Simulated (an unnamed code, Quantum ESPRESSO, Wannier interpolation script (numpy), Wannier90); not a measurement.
# FeNi3: anomalous Hall and Nernst conductivities from Wannier functions, part 2 of 3

Aim: the intrinsic anomalous Hall and Nernst conductivities of FeNi3, and how far they are converged.

Quantum ESPRESSO and Wannier90; PBE, plane waves, spinors with spin–orbit coupling; Wannier interpolation.

So far. Step 2 (The state with spin–orbit coupling): The run ends ferromagnetic, in the typed pattern.

## (7) Check of the interpolation

Level of this step: PBE plane-wave DFT on spinors with spin-orbit coupling, PseudoDojo norm-conserving fully relativistic potentials; Wannier interpolation (Wannier90).

Before any sum the model is held against the path.

The input, w.win:

```
(the same file with)
geninterp = true
```

Run with:

```
$ OMP_NUM_THREADS=1 postw90.x w > geninterp.out
```

What it wrote:

```text
[excerpt: banners, tables of k-points and intermediate centres left out]
                                    SYSTEM
                                    ------
                              Lattice Vectors (Ang)
                    a_1     3.545000   0.000000   0.000000
                    a_2     0.000000   3.545000   0.000000
                    a_3     0.000000   0.000000   3.545000
                   Unit Cell Volume:      44.55010  (Ang^3)
                        Reciprocal-Space Vectors (Ang^-1)
                    b_1     1.772408   0.000000   0.000000
                    b_2     0.000000   1.772408   0.000000
                    b_3     0.000000   0.000000   1.772408
 *----------------------------------------------------------------------------*
 |   Site       Fractional Coordinate          Cartesian Coordinate (Ang)     |
 +----------------------------------------------------------------------------+
 | fe   1   0.00000   0.00000   0.00000   |    0.00000   0.00000   0.00000    |
 | ni   1   0.00000   0.50000   0.50000   |    0.00000   1.77250   1.77250    |
 | ni   2   0.50000   0.00000   0.50000   |    1.77250   0.00000   1.77250    |
 | ni   3   0.50000   0.50000   0.00000   |    1.77250   1.77250   0.00000    |
 *----------------------------------------------------------------------------*
 *-------------------------------- POSTW90 -----------------------------------*
 |  Number of Wannier Functions               :                72             |
 |  Number of electrons per state             :                 1             |
 |  Scissor shift applied to conduction bands :             0.000             |
 |  Number of valence bands                   :       not defined             |
 |  Fermi energy (eV)                         :             0.000             |
[... cut ...]
 |  Global interpolation k-points defined     :                 F             |
 *----------------------------------------------------------------------------*
 *----------------------------------------------------------------------------*
 *------------------------Generic Band Interpolation--------------------------*
 |  Compute Properties at given k-points      :                 T             |
 |  Calculate band gradients                  :                 F             |
 |  Write data into a single file             :                 T             |
 *----------------------------------------------------------------------------*
 *---------------------------------- K-MESH ----------------------------------*
 +----------------------------------------------------------------------------+
 |                    Distance to Nearest-Neighbour Shells                    |
 |                    ------------------------------------                    |
 |          Shell             Distance (Ang^-1)          Multiplicity         |
 |          -----             -----------------          ------------         |
 +----------------------------------------------------------------------------+
 | The b-vectors are chosen automatically                                     |
 | The following shells are used:                       1                     |
 +----------------------------------------------------------------------------+
 |                        Shell   # Nearest-Neighbours                        |
 |                        -----   --------------------                        |
 |                          1               6                                 |
 +----------------------------------------------------------------------------+
 | Completeness relation is fully satisfied [Eq. (B1), PRB 56, 12847 (1997)]  |
 +----------------------------------------------------------------------------+
 |                  b_k Vectors (Ang^-1) and Weights (Ang^2)                  |
 |                  ----------------------------------------                  |
 |            No.         b_k(x)      b_k(y)      b_k(z)        w_b           |
 |            ---        --------------------------------     --------        |
 +----------------------------------------------------------------------------+
 |                           b_k Directions (Ang^-1)                          |
 |                           -----------------------                          |
 |            No.           x           y           z                         |
 |            ---        --------------------------------                     |
 +----------------------------------------------------------------------------+
 Reading restart information from file w.chk :
 written on   at 23:01:58 ... done
 *---------------------------------------------------------------------------*
 |                      Generic Band Interpolation routines                  |
 *---------------------------------------------------------------------------*
 |                                All done.                                  |
 *---------------------------------------------------------------------------*
 *===========================================================================*
 *===========================================================================*
 All done: postw90 exiting
```

Wannier model against the run's bands. Electronic bands along the path, in eV, zero at the Fermi level; # counts the bands kept:

```tsv
point	#35	#36	#37	#38	#39	#40	#41	#42
Γ	0.28	0.31	0.34	1.09	1.09	1.33	1.35	1.37
halfway	-0.51	-0.50	-0.27	-0.25	0.31	0.50	0.54	0.89
X	-0.83	-0.82	-0.71	-0.37	-0.08	-0.04	0.31	0.61
halfway	-0.84	-0.77	-0.74	-0.68	-0.35	0.28	0.58	0.65
M	-1.17	-0.79	-0.64	0.24	0.24	0.51	0.67	0.67
halfway	-0.88	-0.47	-0.38	-0.04	0.56	0.60	0.72	0.87
Γ	0.28	0.31	0.34	1.09	1.09	1.33	1.35	1.37
halfway	-0.87	-0.80	-0.78	0.15	0.33	0.37	0.87	0.92
R	-0.60	-0.60	-0.59	-0.59	-0.59	-0.45	0.08	0.10
halfway	-0.96	-0.88	-0.82	-0.74	0.00	0.48	0.62	0.63
X	-0.83	-0.82	-0.71	-0.37	-0.08	-0.04	0.31	0.61
```

The same for DFT:

```tsv
point	#35	#36	#37	#38	#39	#40	#41	#42
Γ	0.28	0.31	0.34	1.09	1.09	1.33	1.35	1.37
X	-0.83	-0.82	-0.71	-0.37	-0.08	-0.04	0.31	0.61
M	-1.17	-0.79	-0.64	0.24	0.24	0.51	0.67	0.67
Γ	0.28	0.31	0.34	1.09	1.09	1.33	1.35	1.37
R	-0.60	-0.60	-0.59	-0.59	-0.59	-0.45	0.08	0.10
X	-0.83	-0.82	-0.71	-0.37	-0.08	-0.04	0.31	0.61
```

Read from the output:

```
miss along the path near the Fermi energy, r.m.s.  : 0.0112 eV
miss along the path near the Fermi energy, largest : 0.101 eV
```

## (8) Berry-phase sums

The Berry curvature peaks sharply where spin–orbit coupling splits states near the Fermi energy, so the sum is repeated on finer meshes, and a temperature smooths the occupation step.

A script takes Wannier90's subspace and gauge as they are, with no iterations of its own, and reads the exact spin matrices. Pairs of states closer than 0.02 eV are damped in the spin and orbital sums (the key broadening serves the optics alone). Meshes are rounded to multiples of the Wannier mesh, and the results are averaged over the point group, which imposes its zeros and equalities. Vectors are given as (σ_yz, σ_zx, σ_xy). The axis is that of the majority spin, which the programs print as a positive magnetization (up less down electrons); the magnetic moment of electrons points against their spin, so papers that count along it give the other sign.

The input, berry.in:

```
seed = w
model = wannier90
reduce_mesh = true
fermi_energy = 18.60232
temperature = 300
threads = 8
electrons = 38
moments = 1.725 1.725 1.725  0.409 0.409 0.409  0.409 0.409 0.409  0.409 0.409 0.409
meshes = 24 24 24  48 48 48  72 72 72
outer_window = 9.24 72.49
frozen_window = 9.24 21.6
broadening = 0.1
plane = -0.0 -0.5 -0.5  0 1 0  0 0 1
plane_points = 61
node_window = 0.2
node_mesh = 10
```

Run with:

```
$ python berry.py berry.in
```

What it wrote:

```text
Wannier interpolation of Berry-phase quantities

 bands 146, functions 72, k-points 64 (4 4 4), neighbours 6
 states in the outer window: 136 to 144; frozen: 44 to 48
 subspace: Omega_I = 36.2069 A^2 [...]; least singular value of the projections 2.76e-01; [...]; share on the trial orbitals 0.9763
 total spread 46.3388 A^2
   n      centre (A)                     spread (A^2)
   1   -0.0366   -0.1142   -0.5649     0.7721
   2   -0.0625    0.5953    0.0454     0.7761
   3   -0.0186   -0.0921    0.5669     0.7675
   4   -0.0061    0.0296    0.5285     0.7566
   5   -0.5517    0.0249    0.0111     0.7581
   6   -0.4510    0.0060    0.0084     0.7247
[...]
sums are averaged over 12 operations of the point group (6 with time reversal)
 Fermi level of the model for 38 electrons at 300 K: 18.6110 eV (+9 meV from the typed one)
 model ready after 40 s

 anomalous Hall conductivity at the Fermi level (S/cm)
   mesh            T = 0: yz          zx          xy    |  T: yz          zx          xy       seconds   points summed
   24   24   24         12.4        12.4        12.4  |        22.6        22.6        22.6      53.4     13824
   48   48   48       -187.9      -187.9      -187.9  |       159.6       159.6       159.6      48.2     12096
   72   72   72        126.5       126.5       126.5  |        60.2        60.2        60.2     145.4     37120
 mesh 24 24 24: spin Hall z:xy x:yz y:zx    1031.0    1031.0    1031.0; orbital    1156.3    1156.3    1156.3; Nernst  -0.526  -0.526  -0.526
 mesh 48 48 48: spin Hall z:xy x:yz y:zx    1137.0    1137.0    1137.0; orbital    1162.5    1162.5    1162.5; Nernst   0.651   0.651   0.651
 mesh 72 72 72: spin Hall z:xy x:yz y:zx    1119.0    1119.0    1119.0; orbital    1164.4    1164.4    1164.4; Nernst  -0.814  -0.814  -0.814
 largest part removed by the averaging on the shifted mesh 24 24 24 (noise of model and mesh): ahc 9, shc 185, ohc 15

 at the Fermi level, T = 300 K: states below 38.000, density of states 3.400 /eV a cell
 anomalous Nernst conductivity yz zx xy (A/(m K)):    -0.814    -0.814    -0.814
 plasma energies xx yy zz (eV):    5.714    5.714    5.714
 spin moment of the model (muB):    2.857    2.857    2.857
 orbital moment about the atoms (muB):   0.1165   0.1165   0.1165
 spin Hall conductivity ((hbar/e) S/cm); rows current, columns field
   x         0.0     -438.4      438.4
           498.8      -10.8     1119.0
          -498.8    -1119.0       10.8
   y        10.8     -498.8    -1119.0
           438.4        0.0     -438.4
          1119.0      498.8      -10.8
   z       -10.8     1119.0      498.8
         -1119.0       10.8     -498.8
          -438.4      438.4        0.0
 orbital (atom-centred) Hall conductivity ((hbar/e) S/cm); rows current, columns field
   x         0.0        4.4       -4.4
            27.2      -20.0     1164.4
           -27.2    -1164.4       20.0
   y        20.0      -27.2    -1164.4
            -4.4        0.0        4.4
          1164.4       27.2      -20.0
   z       -20.0     1164.4       27.2
         -1164.4       20.0      -27.2
             4.4       -4.4        0.0
[...]
curvature map on 61 x 61 points: largest |Omega| x y z (A^2)      146.7      964.0      770.3

 touching points of neighbouring bands within 0.2 eV: 18 found (68 s; the search isn't exhaustive)
    k (fractional)              lower band  E-EF (eV)  Chern number
  -0.4879  -0.4878  -0.4876       41       0.089       +1
   0.1114   0.0112   0.0136       35      -0.033       -1
   0.0106   0.1112   0.0143       35      -0.032       -1
   0.0123   0.0102   0.1113       35      -0.031       -1
   0.0774  -0.0221   0.0753       35      -0.004 line or unresolved
   0.0752   0.0771  -0.0319       35      -0.016 line or unresolved
  -0.0304   0.0763   0.0744       35      -0.008 line or unresolved
  -0.4786  -0.4787   0.4146       38      -0.123 line or unresolved
   0.4997  -0.2779  -0.4402       38      -0.085 line or unresolved
  -0.5000   0.4407  -0.2691       38      -0.067 line or unresolved
  -0.2210  -0.4173   0.4998       38      -0.134 line or unresolved
   0.1805  -0.4999  -0.4003       38      -0.180 line or unresolved
  -0.4386   0.2653  -0.5000       38      -0.073 line or unresolved
   0.4417  -0.4457   0.4433       38       0.063 line or unresolved
  -0.4242  -0.5000  -0.0213       38       0.075 line or unresolved
   0.4578  -0.4592   0.4045       38       0.043       +1
   0.4208   0.4999  -0.2053       38      -0.090 line or unresolved
  -0.4998  -0.2249   0.4203       38      -0.120 line or unresolved

 done after 397 s
```

It took 6.6 min on 8 threads; peak memory 1 GiB; 38 min of CPU time.

The model follows the run's bands within 1.5 eV of the Fermi energy to 11 meV r.m.s. and 101 meV at worst, inside the 50 and 400 meV that were set as limits.

On the meshes from coarse to fine the Hall conductivity along the spin axis at 300 K reads 39, 277 and 104 S/cm. The last step changes it by about 165 %, so the sum is not converged.

T = 300 K, mesh [72, 72, 72]. The anomalous Hall conductivity, yz = zx = xy by shift of the Fermi energy, zero at the neutral filling:

```tsv
shift of the Fermi energy (eV)	anomalous Hall conductivity, yz = zx = xy (S/cm)
-1.50	-329
-1.35	86.6
-1.20	-497
-1.05	-1545
-0.95	-1455
-0.80	-498
-0.65	-159
-0.50	-320
-0.35	-162
-0.20	-79.3
-0.05	6.5
0.00	60.2
0.05	108
0.20	75.6
0.35	-365
0.50	95.9
0.65	7
0.80	412
0.95	-49.7
1.05	-150
1.20	205
1.35	191
1.50	105
```

Sign(Ω) log10(1 + |Ω|/Å²), Ω along x of the filled states over k along [0.0, 1.0, 0.0] and k along [0.0, 0.0, 1.0].

Values, 12 rows by 16 columns, each cell a mean:
```
 0.04  0.03  0.00 -0.03 -0.05 -0.07 -0.07  0.01  0.09  0.01 -0.04 -0.04 -0.03  0.00  0.04  0.05
 0.03  0.02  0.01  0.01 -0.04 -0.08 -0.10 -0.06 -0.02 -0.06 -0.09 -0.07 -0.02  0.00  0.03  0.02
 0.00  0.01  0.02  0.02  0.07 -0.05 -0.11 -0.13 -0.10 -0.07 -0.08  0.02 -0.04 -0.01  0.00 -0.01
-0.03 -0.04 -0.05 -0.07 -0.01 -0.05 -0.02 -0.23 -0.18  0.00  0.01  0.01  0.10 -0.02 -0.06 -0.03
-0.05 -0.09 -0.09 -0.15 -0.04  0.03 -0.24 -0.13 -0.04 -0.39 -0.11  0.03 -0.04 -0.08 -0.09 -0.05
 0.08  0.03 -0.11 -0.18 -0.23 -0.21  0.22  0.28  0.27  0.27 -0.27 -0.18 -0.08 -0.06  0.00  0.04
-0.05 -0.10 -0.11 -0.20 -0.03 -0.24  0.30  0.24  0.24  0.14 -0.26 -0.20 -0.11 -0.06 -0.01 -0.01
-0.06 -0.08 -0.08 -0.15 -0.11 -0.06 -0.27 -0.04 -0.21 -0.39 -0.14 -0.02 -0.12 -0.07 -0.06 -0.05
-0.04 -0.02  0.03  0.01 -0.05 -0.11 -0.10  0.08  0.07 -0.05 -0.04 -0.03  0.00 -0.02 -0.06 -0.05
-0.03  0.02  0.06  0.06  0.09 -0.12 -0.15 -0.16 -0.14 -0.11 -0.05  0.05 -0.02 -0.01 -0.02 -0.05
 0.01  0.02  0.03  0.05 -0.01 -0.06 -0.08 -0.06 -0.04 -0.07 -0.06 -0.03  0.00 -0.01 -0.01  0.00
 0.04  0.02  0.00 -0.02 -0.04 -0.07 -0.06  0.04  0.07 -0.02 -0.03 -0.02 -0.02  0.00  0.02  0.04
```
Columns: k along [0.0, 1.0, 0.0] from -0.5 to 0.5; rows upwards: k along [0.0, 0.0, 1.0] from -0.5 to 0.5.

Touching points found near the Fermi energy:

```tsv
k1	k2	k3	lower band of the model	E - EF (eV)	Chern number (0: line or unresolved)
-0.4879	-0.4878	-0.4876	41	0.089	1
0.1114	0.0112	0.0136	35	-0.033	-1
0.0106	0.1112	0.0143	35	-0.032	-1
0.0123	0.0102	0.1113	35	-0.031	-1
0.0774	-0.0221	0.0753	35	-0.004	0
0.0752	0.0771	-0.0319	35	-0.016	0
-0.0304	0.0763	0.0744	35	-0.008	0
-0.4786	-0.4787	0.4146	38	-0.123	0
0.4997	-0.2779	-0.4402	38	-0.085	0
-0.5	0.4407	-0.2691	38	-0.067	0
-0.221	-0.4173	0.4998	38	-0.134	0
0.1805	-0.4999	-0.4003	38	-0.18	0
-0.4386	0.2653	-0.5	38	-0.073	0
0.4417	-0.4457	0.4433	38	0.063	0
-0.4242	-0.5	-0.0213	38	0.075	0
0.4578	-0.4592	0.4045	38	0.043	1
0.4208	0.4999	-0.2053	38	-0.09	0
-0.4998	-0.2249	0.4203	38	-0.12	0
```

Lorentzian half width 0.1 eV; sound only where both levels lie in the frozen window. Interband conductivity against photon energy:

```tsv
photon energy (eV)	Re xx = Re yy = Re zz (S/cm)	Re yz = Re zx = Re xy (S/cm)	Im yz = Im zx = Im xy (S/cm)
0.0000	6025	-2	0
0.2500	2643	-19	14
0.5000	2855	-21	0
0.7500	3603	0	29
1.0000	6546	-23	35
1.2500	8294	-102	90
1.5000	8286	-124	15
1.7500	7120	-148	-50
2.0000	6513	-95	-97
2.2500	6352	-47	-97
2.5000	5972	-40	-118
2.7500	5640	20	-93
3.0000	5041	18	-67
3.2500	4329	20	-56
3.5000	3818	20	-45
3.7500	3550	15	-42
4.0000	3432	15	-42
4.2500	3110	22	-43
4.5000	2942	26	-39
4.7500	2964	29	-34
5.0000	3372	38	-36
5.2500	3599	48	-25
5.5000	3746	54	-7
5.7500	4594	46	21
6.0000	3769	18	16
```

[end of part 2 of 3]

[Logs and program files are shortened in this print: banners, set-up blocks, solver, clock and traceback lines can be left out without a mark of their own.]

[Logs are printed without paths, hosts, clocks, repeated set-up lines and the standing remarks that a program may print on its own settings, such as how far it seeks lower states.]

[Hosts, paths, dates, database ids (printed as entryN), source tags and the programs' standing remarks are cut or masked in the printed files.]

[Where a cell is said to come from a database of computed structures, the database is the Materials Project.]

[Lattice constants of own cells that a recipe calls measured were typed without a cited source.]

[This study's Quantum ESPRESSO runs used version 7.5.]
